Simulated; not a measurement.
**H_N in GaN (P6_3mc), charge +3**

Aim: the structure, spin and electronic states of H_N in GaN (P6_3mc) with charge +3. The model is a cell of 72 host atoms with 1 N taken out and 1 H put in.

Main program and level: unnamed code; plane-wave PAW DFT, r2SCAN and HSE06; relaxation and single points of a defect supercell at fixed charge in a uniform background.

Most raw output is cut from this account.

## (1) Starting point

The cell holds 72 atoms: 36 Ga, 35 N and 1 H. Cell: a = 9.550 Å, b = 9.550 Å, c = 10.368 Å, α = 90.0°, β = 90.0°, γ = 120.0°. It derives from GaN (space group P6_3mc). Nearest the centre at fractional (0.556, 0.444, 0.438): H35 at 0.00 Å, Ga26 at 1.95 Å, Ga58 at 1.95 Å, Ga34 at 1.95 Å, Ga33 at 1.95 Å, N28 at 3.18 Å, N32 at 3.18 Å, N60 at 3.18 Å. The cell carries charge +3.

Structure file:

Known beforehand: the electronic dielectric constant, (5.83, 5.83, 6.02), and the static one, (10.10, 10.10, 11.19), computed on the host (DFPT, PBEsol).

The cell's shortest repeat is 9.5 Å.

Spin is on, and the cell's moment is fixed at 1 μB.

## (2) Relaxation, r2SCAN

Random displacements of about 0.05 Å break the site symmetry at the start, so that the relaxation can reach a distorted minimum if there is one. Forces are taken at one point at (¼, ¼, ¼). The cell holds 3 electrons fewer than the neutral one, with a uniform background that keeps it neutral on the whole. The electron count is odd, so at least one spin is unpaired; this run locks the moment at 1 μB.

qp3_M1.relax/input.yaml

```yaml
crystal:
  lattice:
    - [3.18327261, 0.0, 0.0]
    - [-1.5916363, 2.75679494, 0.0]
    - [0.0, 0.0, 5.18383173]
  atoms:
    - { symbol: Ga, position: [0.666667, 0.333333, 0.499106] }
    - { symbol: Ga, position: [0.333333, 0.666667, 0.999106] }
    - { symbol: "N", position: [0.666667, 0.333333, 0.875894] }
    - { symbol: "N", position: [0.333333, 0.666667, 0.375894] }
  supercell: [3, 3, 2]
  defects: [{ substitution: { at: 34, symbol: H } }]
total_charge: 3
basis:
  ecutwfc: 500
  xc_grid: 2
hamiltonian:
  xc: r2scan
  pseudopotentials: { kind: paw, paw: { folder: soft_1 } }
kpoints:
  mp_grid: { grid: [1, 1, 1], shift: [0.25, 0.25, 0.25] }
magnetization:
  spin_polarized: true
  initial_magnetization: 1
  spin_locking: { lock_magnetization: hard }
scf:
  occupations: { method: fixed }
  max_iter: 60
output:
  forces: true
  charged_corrections:
    epsilon: [5.83, 5.83, 6.02]
    static_epsilon: [10.1, 10.1, 11.19]
    defect_position: [0.555556, 0.444444, 0.437947]
relax:
  f_tol: 0.02
  max_steps: 60
  random_displacement: { amplitude: 0.05, seed: 1450 }
checkpoint:
  write: "../qp3_M1.relax.run"
  compress: false
  write_wavefunctions: true
  write_every: 100000
```

Started as:

```bash
$ dft run input.yaml --threads 32 --pin off --max-ram 84787MiB --backend cuda --events-out ev --progress --plain --runs-dir out --max-vram 78GiB
```

Elapsed: 14 s, on 1 × NVIDIA GB200 with 32 threads of Arm Neoverse V2, shared host; peak memory 2.4 GiB.

Step by step:

```
step  energy less that of the first step (eV)  largest force component (eV/Å)
   1                                   0.0000                          2.7934
   2                                  -2.1344                          1.1295
   3                                  -2.6623                          0.2439
   4                                  -2.7070                          0.0875
   5                                  -2.7121                          0.0871
   6                                  -2.7136                          0.0584
   7                                  -2.7161                          0.0286
   8                                  -2.7174                          0.0428
   9                                  -2.7167                          0.0486
  10                                  -2.7181                          0.0082
```

Relaxation step 9 was tried and not accepted.

The atoms that moved most (Å, from the sites as typed, ahead of the random displacement, the mean shift of all atoms taken out):

```
atom      dx      dy      dz  length
Ga33  -0.002  -0.001  -0.307   0.307
Ga58   0.176   0.105   0.080   0.220
Ga26  -0.005  -0.179   0.070   0.192
 H35  -0.098   0.030   0.134   0.169
Ga34  -0.104   0.059   0.050   0.130
Ga38  -0.028   0.016  -0.032   0.046
Ga30  -0.006  -0.018  -0.031   0.036
Ga62   0.013   0.013  -0.028   0.033
```

The largest force component ends at 0.0082 eV/Å, within the tolerance of 0.02 eV/Å. The energy fell by 2.72 eV, counted from the randomly displaced start.

Neighbours of H35 at the end:

```
atom  distance (Å)
Ga34         1.939
Ga26         2.127
Ga58         2.193
Ga33         2.397
 N40         3.007
 N11         3.077
 N32         3.090
 N43         3.100
Ga37         3.110
 N64         3.119
  N3         3.158
```

## (3) Levels and charges at this geometry

Defect states can disperse in a cell of this size, so the energy is taken again at a 2×2×2 shifted mesh, on the relaxed structure. This run also reports how far each state near the gap is spread, and the spin density at the nuclei.

The sampling is now a 2×2×2 shifted mesh.

qp3_M1.semi/input.yaml

```yaml
crystal:
  checkpoint: "../qp3_M1.relax.run"
  host: checkpoint
total_charge: 3
basis:
  ecutwfc: 500
  xc_grid: 2
hamiltonian:
  xc: r2scan
  pseudopotentials: { kind: paw, paw: { folder: soft_1 } }
kpoints:
  mp_grid: { grid: [2, 2, 2], shift: [0.5, 0.5, 0.5] }
magnetization:
  spin_polarized: true
  initial_magnetization: 1
  spin_locking: { lock_magnetization: hard }
scf:
  occupations: { method: fixed }
  max_iter: 60
output:
  forces: true
  charged_corrections:
    epsilon: [5.83, 5.83, 6.02]
    static_epsilon: [10.1, 10.1, 11.19]
    defect_position: [0.555556, 0.444444, 0.437947]
  eigenvalues: true
  eigenstates: { localisation: true }
  efg: {}
checkpoint:
  read: "../qp3_M1.relax.run"
  write: "../qp3_M1.semi.run"
  compress: false
  write_wavefunctions: false
  write_every: 100000
```

It took 8.6 s on 1 × NVIDIA GB200 with 32 threads; peak memory 2.4 GiB.

Under r2SCAN at a 2×2×2 shifted mesh the largest force component on this structure is 0.13 eV/Å, so it isn't at rest in these settings.

States next to the filling edge at the first k-point, on the run's own zero (eigenstates.tsv). The participation number counts the atoms that a state is spread over, of 72; bands count from 0.

```
spin  band  energy (eV)  occupation  participation  largest share on  share
down   314        8.592        1.00           38.5               N39   0.06
down   315        8.654        1.00           34.8               N72   0.06
down   316        8.737        1.00           42.1               N47   0.05
down   317        8.760        1.00           39.2               N63   0.05
down   318        8.803        1.00           38.3               N12   0.04
down   319        8.993        1.00           41.8               N51   0.04
down   320        9.084        0.00           38.7               N23   0.05
down   321       12.407        0.00           12.6               H35   0.17
down   322       12.702        0.00           12.0               H35   0.19
down   323       12.841        0.00           11.0              Ga33   0.21
down   324       13.505        0.00           58.8              Ga58   0.04
  up   315        8.588        1.00           40.5               N72   0.05
  up   316        8.670        1.00           42.6               N47   0.05
  up   317        8.690        1.00           39.2               N63   0.05
  up   318        8.774        1.00           37.1               N12   0.05
  up   319        8.958        1.00           41.8               N51   0.04
  up   320        9.001        1.00           40.7               N23   0.05
  up   321       12.396        0.00           12.7               H35   0.17
  up   322       12.692        0.00           12.1               H35   0.19
  up   323       12.828        0.00           11.2              Ga33   0.21
  up   324       13.479        0.00           58.1              Ga58   0.04
  up   325       14.118        0.00           54.3              Ga26   0.04
```

The largest moments in the atoms' spheres: N23 0.05, N55 0.04, N7 0.04, N47 0.04, N71 0.04, N15 0.04 μB.

Isotropic hyperfine couplings from the contact spin densities (Fermi contact term with core polarisation, no dipolar part), the largest:

```
atom  isotope  distance from the centre (Å)  contact spin density (e/Å³)  A (MHz)
 Ga6     69Ga                          5.85                       -0.344    -54.9
Ga70     69Ga                          5.84                       -0.343    -54.7
Ga54     69Ga                          5.83                       -0.343    -54.6
Ga46     69Ga                          6.64                       -0.341    -54.4
Ga14     69Ga                          6.64                       -0.340    -54.3
Ga22     69Ga                          6.65                       -0.339    -54.0
Ga53     69Ga                          6.39                       -0.294    -46.9
Ga21     69Ga                          6.39                       -0.279    -44.4
Ga38     69Ga                          4.94                       -0.264    -42.1
Ga30     69Ga                          4.93                       -0.259    -41.3
```

## (4) Relaxation, HSE06

A change of functional changes the forces, most of all where a carrier localises, so the structure is relaxed again under HSE06.

The sampling is now one point at (¼, ¼, ¼).

qp3_M1.hrelax/input.yaml

```yaml
crystal:
  checkpoint: "../qp3_M1.relax.run"
  host: checkpoint
total_charge: 3
basis:
  ecutwfc: 420
  xc_grid: 2
hamiltonian:
  xc: hse06
  pseudopotentials: { kind: paw, paw: { folder: soft_1 } }
kpoints:
  mp_grid: { grid: [1, 1, 1], shift: [0.25, 0.25, 0.25] }
magnetization:
  spin_polarized: true
  initial_magnetization: 1
  spin_locking: { lock_magnetization: hard }
scf:
  occupations: { method: fixed }
  max_iter: 60
output:
  forces: true
  charged_corrections:
    epsilon: [5.83, 5.83, 6.02]
    static_epsilon: [10.1, 10.1, 11.19]
    defect_position: [0.555556, 0.444444, 0.437947]
relax:
  f_tol: 0.03
  max_steps: 40
  escape_saddle: false
checkpoint:
  write: "../qp3_M1.hrelax.run"
  compress: false
  write_wavefunctions: true
  write_every: 100000
```

Run time: 36 s. Hardware: 1 × NVIDIA GB200 with 32 threads; peak memory 2.8 GiB; 2.5 min of CPU time.

The steps of the relaxation:

```
step  energy less that of the first step (eV)  largest force component (eV/Å)
   1                                   0.0000                          0.1053
   2                                  -0.0025                          0.0341
   3                                  -0.0032                          0.0192
```

The atoms that moved most (Å):

```
atom      dx      dy      dz  length
Ga26   0.000  -0.010   0.003   0.010
 H35   0.008  -0.003  -0.003   0.009
Ga33  -0.001   0.001  -0.008   0.008
Ga34  -0.006   0.003   0.002   0.007
Ga58   0.006   0.004   0.002   0.007
```

The largest force component ends at 0.0192 eV/Å, within the tolerance of 0.03 eV/Å. The energy fell by 0.00 eV.

Neighbours of H35 at the end:

```
atom  distance (Å)
Ga34         1.955
Ga26         2.135
Ga58         2.196
Ga33         2.401
 N40         3.015
 N11         3.084
 N32         3.092
 N43         3.105
Ga37         3.112
 N64         3.118
  N3         3.159
```

## (5) Levels and charges at this geometry

This run also reports how far each state near the gap is spread, and the spin density at the nuclei.

qp3_M1.hyb/input.yaml

```yaml
crystal:
  checkpoint: "../qp3_M1.hrelax.run"
  host: checkpoint
total_charge: 3
basis:
  ecutwfc: 420
  xc_grid: 2
hamiltonian:
  xc: hse06
  pseudopotentials: { kind: paw, paw: { folder: soft_1 } }
kpoints:
  mp_grid: { grid: [1, 1, 1], shift: [0.25, 0.25, 0.25] }
magnetization:
  spin_polarized: true
  initial_magnetization: 1
  spin_locking: { lock_magnetization: hard }
scf:
  occupations: { method: fixed }
  max_iter: 60
output:
  forces: true
  charged_corrections:
    epsilon: [5.83, 5.83, 6.02]
    static_epsilon: [10.1, 10.1, 11.19]
    defect_position: [0.555556, 0.444444, 0.437947]
  eigenvalues: true
  eigenstates: { localisation: true }
  efg: {}
checkpoint:
  read: "../qp3_M1.hrelax.run"
  write: "../qp3_M1.hyb.run"
  compress: false
  write_wavefunctions: false
  write_every: 100000
```

Wall time 19 s (1 × NVIDIA GB200 with 32 threads); peak memory 2.7 GiB.

Under HSE06 at one point at (¼, ¼, ¼), the highest filled state is spin down, spread over 42 of 72 atoms, and the lowest empty one, 0.40 eV above it, is spin down, spread over 33 of 72 atoms.

The largest moments in the atoms' spheres: N23 0.07, N71 0.06, N7 0.06, N55 0.05, N47 0.05, N15 0.05 μB.

Isotropic hyperfine couplings from the contact spin densities (Fermi contact term with core polarisation, no dipolar part), the largest:

```
atom  isotope  distance from the centre (Å)  contact spin density (e/Å³)  A (MHz)
Ga22     69Ga                          6.64                       -0.582    -92.8
 Ga6     69Ga                          5.85                       -0.499    -79.6
Ga70     69Ga                          5.84                       -0.487    -77.6
Ga46     69Ga                          6.64                       -0.417    -66.5
Ga54     69Ga                          5.83                       -0.413    -65.9
```

From the caveats of place-levels on the HSE06 run of this state at one point at (¼, ¼, ¼), each cut to its opening words:

- charge +3 (1 μB): how wide its charge is, is not read beside other atoms or cores, and a band state would take no correction
- charge +3 (1 μB): a band-filling correction moves a carrier to the host's band edge, which changes its energy by -0.719 eV
- charge +3 (1 μB): its alignment with the host at atomic sites is doubtful: the mean over the far sites moves by +0.0672 eV from their farther parts to their nearer, more than [...]
- charge +3 (1 μB): flagged: gap may close across zone
- charge +3 (1 μB): flagged: stability check not made

## (6) Results

```yaml
charge: +3
total_moment: 1.00 μB, locked in the input
energy_gained_in_the_first_finished_relaxation_of_this_state_as_set_up: 2.72 eV, from the randomly displaced start
largest_displacement_from_the_ideal_sites_hse06: 0.31 Å, counted against the far atoms
neighbours_of_h35_hse06: Ga 1.96, Ga 2.14, Ga 2.20, Ga 2.40, N 3.01, N 3.08, N 3.09, N 3.10, Ga 3.11, N 3.12 Å
move_of_h35_off_its_site: 0.16 Å
states_at_the_filling_edge_r2scan_2x2x2_shifted_mesh: highest filled above lowest empty
largest_moment_in_an_atom_s_sphere_r2scan_2x2x2_shifted_mesh: 0.05 μB on N23, 7.6 Å from the centre
highest_filled_state_at_the_first_k_point_hse06_one_point_at: spin down, spread over 42 of 72 atoms
lowest_empty_state_at_the_first_k_point_hse06_one_point_at: 0.40 eV above it, spin down, spread over 33 of 72 atoms
largest_moment_in_an_atom_s_sphere_hse06_one_point_at: 0.07 μB on N23, 7.6 Å from the centre
```

**Reading.** At charge +3 the cell relaxes by 2.72 eV from its start (a figure that depends in part on that start) in its first finished relaxation; after the last one (HSE06) atoms stand up to 0.31 Å from the ideal sites; at the first k-point (HSE06, one point at (¼, ¼, ¼)) the highest filled state is spread over 42 of 72 atoms and the lowest empty one lies 0.40 eV above it. place-levels (HSE06) holds charge +3 at 1 μB, and puts (+3/+2) at -0.04 eV (with band filling) above the valence top, with a gap of 3.20 eV. The energy fell by 2.718 eV from the randomly displaced start; against the sites as typed, Ga33 ends farthest off, by 0.31 Å, once the mean shift is taken out. Under r2SCAN at a 2×2×2 shifted mesh the largest force component on this structure is 0.13 eV/Å, so it isn't at rest in these settings. Under r2SCAN at a 2×2×2 shifted mesh, the highest filled level lies above the lowest empty one, over k-points or spin channels, which fixed occupations don't describe. Under r2SCAN at a 2×2×2 shifted mesh, the place-levels run that reads this state adds a band-filling term of -0.80 eV, which it does where it finds carriers beyond a band edge of the host. Under r2SCAN the spin or a carrier reads as spread out; as far as it is, those hyperfine couplings shrink as the cell grows and aren't those of a centre alone. Under HSE06, from the first step to the last the energy fell by 0.003 eV, and the largest move was 0.010 Å (Ga26). Under HSE06 at one point at (¼, ¼, ¼), the place-levels run that reads this state adds a band-filling term of -0.72 eV, which it does where it finds carriers beyond a band edge of the host. Keep in mind (HSE06 results): one k-point off the zone centre stands for the whole zone.

[Logs are printed without paths, hosts, clocks, repeated set-up lines and the standing remarks that a program may print on its own settings, such as how far it seeks lower states.]

[Hosts, paths, dates, database ids (printed as entryN), source tags and the programs' standing remarks are cut or masked in the printed files.]

[A defect's name tells the site on which it was built; relaxed atoms can leave that site.]

[For some hosts the program warned that the k-mesh of the response run may be too coarse for force constants and the static dielectric constant; such warnings are not shown here.]
